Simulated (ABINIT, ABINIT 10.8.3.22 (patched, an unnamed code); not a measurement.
## KZnF3 (Pm-3m): G0W0 on several meshes in ABINIT

How does the mesh move the gap of KZnF3 (Pm-3m)?

Calculated with ABINIT 10.8.3.22 (patched build); LDA and many-body steps on it, plane waves.

Report form: the programs' logs are mostly left out.

### 1. Set-up

It takes space group Pm-3m (No. 221, cubic). The conventional cell has a = 4.050 Å, b = 4.050 Å, c = 4.050 Å, α = 90.00°, β = 90.00°, γ = 90.00°. Nearest to K lie 12 F at 2.86 Å. Nearest to Zn lie 6 F at 2.03 Å. F has 2 Zn at 2.03 Å and 4 K at 2.86 Å nearest. Farther neighbours and most contacts between anions are not listed.

The cell and positions come from the Crystallography Open Database and are kept as given unless a step says otherwise.

### 2. Empty states on the mesh, 2×2×2 mesh, 144 bands

This step: ABINIT 10.8.3.22 (patched build); DFT, LDA, plane waves, norm-conserving pseudopotentials.

The sums over transitions need many empty states on a uniform mesh; this step solves for them.

The input, run.abi:

```
acell 3*1.0 Angstrom
rprim 
  4.050000000000 0.000000000000 0.000000000000
  0.000000000000 4.050000000000 0.000000000000
  0.000000000000 0.000000000000 4.050000000000
ntypat 3
znucl 19 30 9
natom 5
typat 1 2 3 3 3
xred 
  0.000000000000 0.000000000000 0.000000000000
  0.500000000000 0.500000000000 0.500000000000
  0.500000000000 0.500000000000 0.000000000000
  0.000000000000 0.500000000000 0.500000000000
  0.500000000000 0.000000000000 0.500000000000
pp_dirpath "pseudos"
pseudos "K.upf, Zn.upf, F.upf"
ecut 36
ngkpt 2 2 2
nshiftk 1
shiftk 0 0 0
kptopt 1
chksymbreak 0
iscf -2
irdden 1
istwfk *1
nband 144
nbdbuf 12
tolwfr 1e-09
nstep 60
prtvol 0
indata_prefix "in"
outdata_prefix "out"
tmpdata_prefix "tmp"
```

Run with:

```
> abinit run.abi > log
```

Wall time 89 s (1 MPI rank of Arm Neoverse V1, shared host); peak memory 0.12 GiB.

Numbers from this step:

| Item | Value |
| --- | --- |
| gap | 3.736 eV |
| k of the valence top | 0.5, 0.5, 0.5 |
| k of the conduction bottom | 0, 0, 0 |
| least direct gap | 5.433 eV |
| k points computed | 4 |
| lowest point of the top converged band, above the valence top | 73.1358 eV |

On this mesh the gap is 3.736 eV.

The density comes from a self-consistent run that is not shown.

### 3. Screening, 2×2×2 mesh, 69 bands, screening to 114.3 eV

The RPA dielectric matrix is built and inverted for each q.

This step: RPA screening on LDA, plane waves, norm-conserving pseudopotentials.

run.abi: that of step 2 with these lines changed.

```diff
@@ -23,10 +23,11 @@
 chksymbreak 0
-iscf -2
-irdden 1
 istwfk *1
-nband 144
-nbdbuf 12
-tolwfr 1e-09
-nstep 60
-prtvol 0
+occopt 1
+irdwfk 1
+optdriver 3
+nband 69
+ecuteps 4.2
+inclvkb 2
+awtr 1
+symchi 1
 indata_prefix "in"
```

Run with:

```
> abinit run.abi > log
```

Wall time 22 s (1 MPI rank); peak memory 0.24 GiB.

This step gave:

| Quantity | Value |
| --- | --- |
| ε∞ with local fields, on this mesh, along the program's q direction | 2.399 |
| the same without local fields | 2.532 |
| plasma frequency | 32.22 eV |
| plane waves in the screening matrix | 179 |

Local fields lower ε∞ by 5 %. On a Γ-centred mesh this coarse the value itself is usually too large, while a short band sum pulls it down.

### 4. 2×2×2

The self-energy is evaluated for the states that the input lists, and the levels follow from it, in one-shot runs by the linearised quasiparticle equation.

This step: G0W0 on LDA, plane waves, norm-conserving pseudopotentials.

run.abi: that of step 3 with these lines changed.

```diff
@@ -26,8 +26,17 @@
 irdwfk 1
-optdriver 3
+optdriver 4
 nband 69
+gwcalctyp 0
+ecutsigx 36
+symsigma 1
+nkptgw 2
+kptgw 
+  0.5000000000 0.5000000000 0.5000000000
+  0.0000000000 0.0000000000 0.0000000000
+bdgw 
+  24 28
+  23 28
 ecuteps 4.2
-inclvkb 2
-awtr 1
-symchi 1
+irdscr 1
+ppmodel 1
 indata_prefix "in"
```

Run with:

```
> abinit run.abi > log
```

It took 9.9 s on 1 MPI rank; peak memory 0.28 GiB.

Numbers from this step:

| Quantity | Value |
| --- | --- |
| G0W0 gap on the points computed | 7.883 eV |
| starting gap on the mesh | 3.736 eV |
| k of the valence top | 0.5, 0.5, 0.5 |
| k of the conduction bottom | 0, 0, 0 |
| Z at the valence top | 0.82 |
| Z at the conduction bottom | 0.874 |
| least direct G0W0 gap on the computed points | 9.416 eV |

The gap on the mesh goes from 3.74 eV to 7.88 eV, a correction of +4.15 eV.

### 5. Empty states on the mesh, 4×4×4 mesh, 75 bands

This step: DFT, LDA, plane waves, norm-conserving pseudopotentials.

run.abi: that of step 4 with these lines changed.

```diff
@@ -18,3 +18,3 @@
 ecut 36
-ngkpt 2 2 2
+ngkpt 4 4 4
 nshiftk 1
@@ -23,20 +23,10 @@
 chksymbreak 0
+iscf -2
+irdden 1
 istwfk *1
-occopt 1
-irdwfk 1
-optdriver 4
-nband 69
-gwcalctyp 0
-ecutsigx 36
-symsigma 1
-nkptgw 2
-kptgw 
-  0.5000000000 0.5000000000 0.5000000000
-  0.0000000000 0.0000000000 0.0000000000
-bdgw 
-  24 28
-  23 28
-ecuteps 4.2
-irdscr 1
-ppmodel 1
+nband 75
+nbdbuf 6
+tolwfr 1e-09
+nstep 60
+prtvol 0
 indata_prefix "in"
```

Run with:

```
> abinit run.abi > log
```

The job ended after 94 s (1 MPI rank; peak memory 0.12 GiB).

This step gave:

```
gap                                                           : 3.736 eV
k of the valence top                                          : 0.5, 0.5, 0.5
k of the conduction bottom                                    : 0, 0, 0
least direct gap                                              : 5.433 eV
k points computed                                             : 10
lowest point of the top converged band, above the valence top : 39.39 eV
```

On this mesh the gap is 3.736 eV.

### 6. Screening, 4×4×4 mesh, 69 bands, screening to 114.3 eV

This step: RPA screening on LDA, plane waves, norm-conserving pseudopotentials.

run.abi: that of step 5 with these lines changed.

```diff
@@ -23,10 +23,11 @@
 chksymbreak 0
-iscf -2
-irdden 1
 istwfk *1
-nband 75
-nbdbuf 6
-tolwfr 1e-09
-nstep 60
-prtvol 0
+occopt 1
+irdwfk 1
+optdriver 3
+nband 69
+ecuteps 4.2
+inclvkb 2
+awtr 1
+symchi 1
 indata_prefix "in"
```

Run with:

```
> abinit run.abi > log
```

Elapsed: 2.1 min, on 1 MPI rank; peak memory 0.47 GiB.

Numbers from this step:

| Quantity | Value |
| --- | --- |
| ε∞ with local fields, on this mesh, along the program's q direction | 2.342 |
| the same without local fields | 2.472 |
| plasma frequency | 32.22 eV |
| plane waves in the screening matrix | 179 |

### 7. 4×4×4

This step: G0W0 on LDA, plane waves, norm-conserving pseudopotentials.

run.abi: that of step 6 with these lines changed.

```diff
@@ -26,8 +26,17 @@
 irdwfk 1
-optdriver 3
+optdriver 4
 nband 69
+gwcalctyp 0
+ecutsigx 36
+symsigma 1
+nkptgw 2
+kptgw 
+  0.5000000000 0.5000000000 0.5000000000
+  0.0000000000 0.0000000000 0.0000000000
+bdgw 
+  24 28
+  23 28
 ecuteps 4.2
-inclvkb 2
-awtr 1
-symchi 1
+irdscr 1
+ppmodel 1
 indata_prefix "in"
```

Run with:

```
> abinit run.abi > log
```

It took 20 s on 1 MPI rank; peak memory 0.54 GiB.

Numbers from this step:

```
G0W0 gap on the points computed              : 7.968 eV
starting gap on the mesh                     : 3.736 eV
k of the valence top                         : 0.5, 0.5, 0.5
k of the conduction bottom                   : 0, 0, 0
Z at the valence top                         : 0.817
Z at the conduction bottom                   : 0.874
least direct G0W0 gap on the computed points : 9.494 eV
```

Against G0W0 in ABINIT (2×2×2 mesh, 69 bands, screening to 114.3 eV, Godby-Needs plasmon pole), the gap moves by +0.085 eV.

### 8. The runs together

Times are wall times on 1 MPI rank of Arm Neoverse V1, shared host, good to a factor of about two. A run's time includes the screening step that it read.

```
  run   mesh  bands  screening cutoff (eV)  DFT gap (eV)  gap on the mesh (eV)  direct (eV)  ε∞ used     time
2×2×2  2×2×2     69                  114.3         3.736                 7.883        9.416     2.40     32 s
4×4×4  4×4×4     69                  114.3         3.736                 7.968        9.494     2.34  2.5 min
```

### 9. What came out

| Item | Value |
| --- | --- |
| 2×2×2 | 7.883 eV |
| 4×4×4 | 7.968 eV |
| known limits | not at the basis limit; d shell near the gap, gap tends to lie low; coarse k mesh |

4×4×4: +0.085 eV against 2×2×2. Bands and cutoff are finite, so the gap is not at the basis limit. The miss can reach some tenths of an eV and take either sign; the mesh is an error of its own. In the G0W0 runs levels were corrected at 2 k points alone, so a gap called «on the mesh» is the least over those, and an edge elsewhere would be missed. The 2×2×2 mesh is coarse for this cell, which bears on the long-range parts of exchange and screening. This is the ideal cubic cell; many perovskites, halides above all, are cubic only on average, and local tilts or off-centring can widen the gap. A d shell, filled or nearly so, lies near the gap. One-shot GW converges very slowly in bands there, not always from below, and on a semilocal start the gap tends to come out low; starts rich in exact exchange can overshoot instead.

[Paths, hosts, dates, memory and timing lines, banners, echoed tables and standing remarks are left out of the program output.]

[Logs are printed without paths, hosts, clocks, repeated set-up lines and the standing remarks that a program may print on its own settings, such as how far it seeks lower states.]

[Runs of the session that timed out or met a known fault of the program may be left out.]

[Hosts, paths, dates, database ids (printed as entryN), source tags and the programs' standing remarks are cut or masked in the printed files.]

[G0W0 gaps are taken among the corrected bands and points alone; a level outside them can change the order at an edge.]

[Where the unnamed code stands beside ABINIT at settings called matched, ABINIT's density can come from a denser mesh and the files from another edition; pairs whose starting gaps differed by over 0.03 eV were left out, so agreement reads better than it is.]
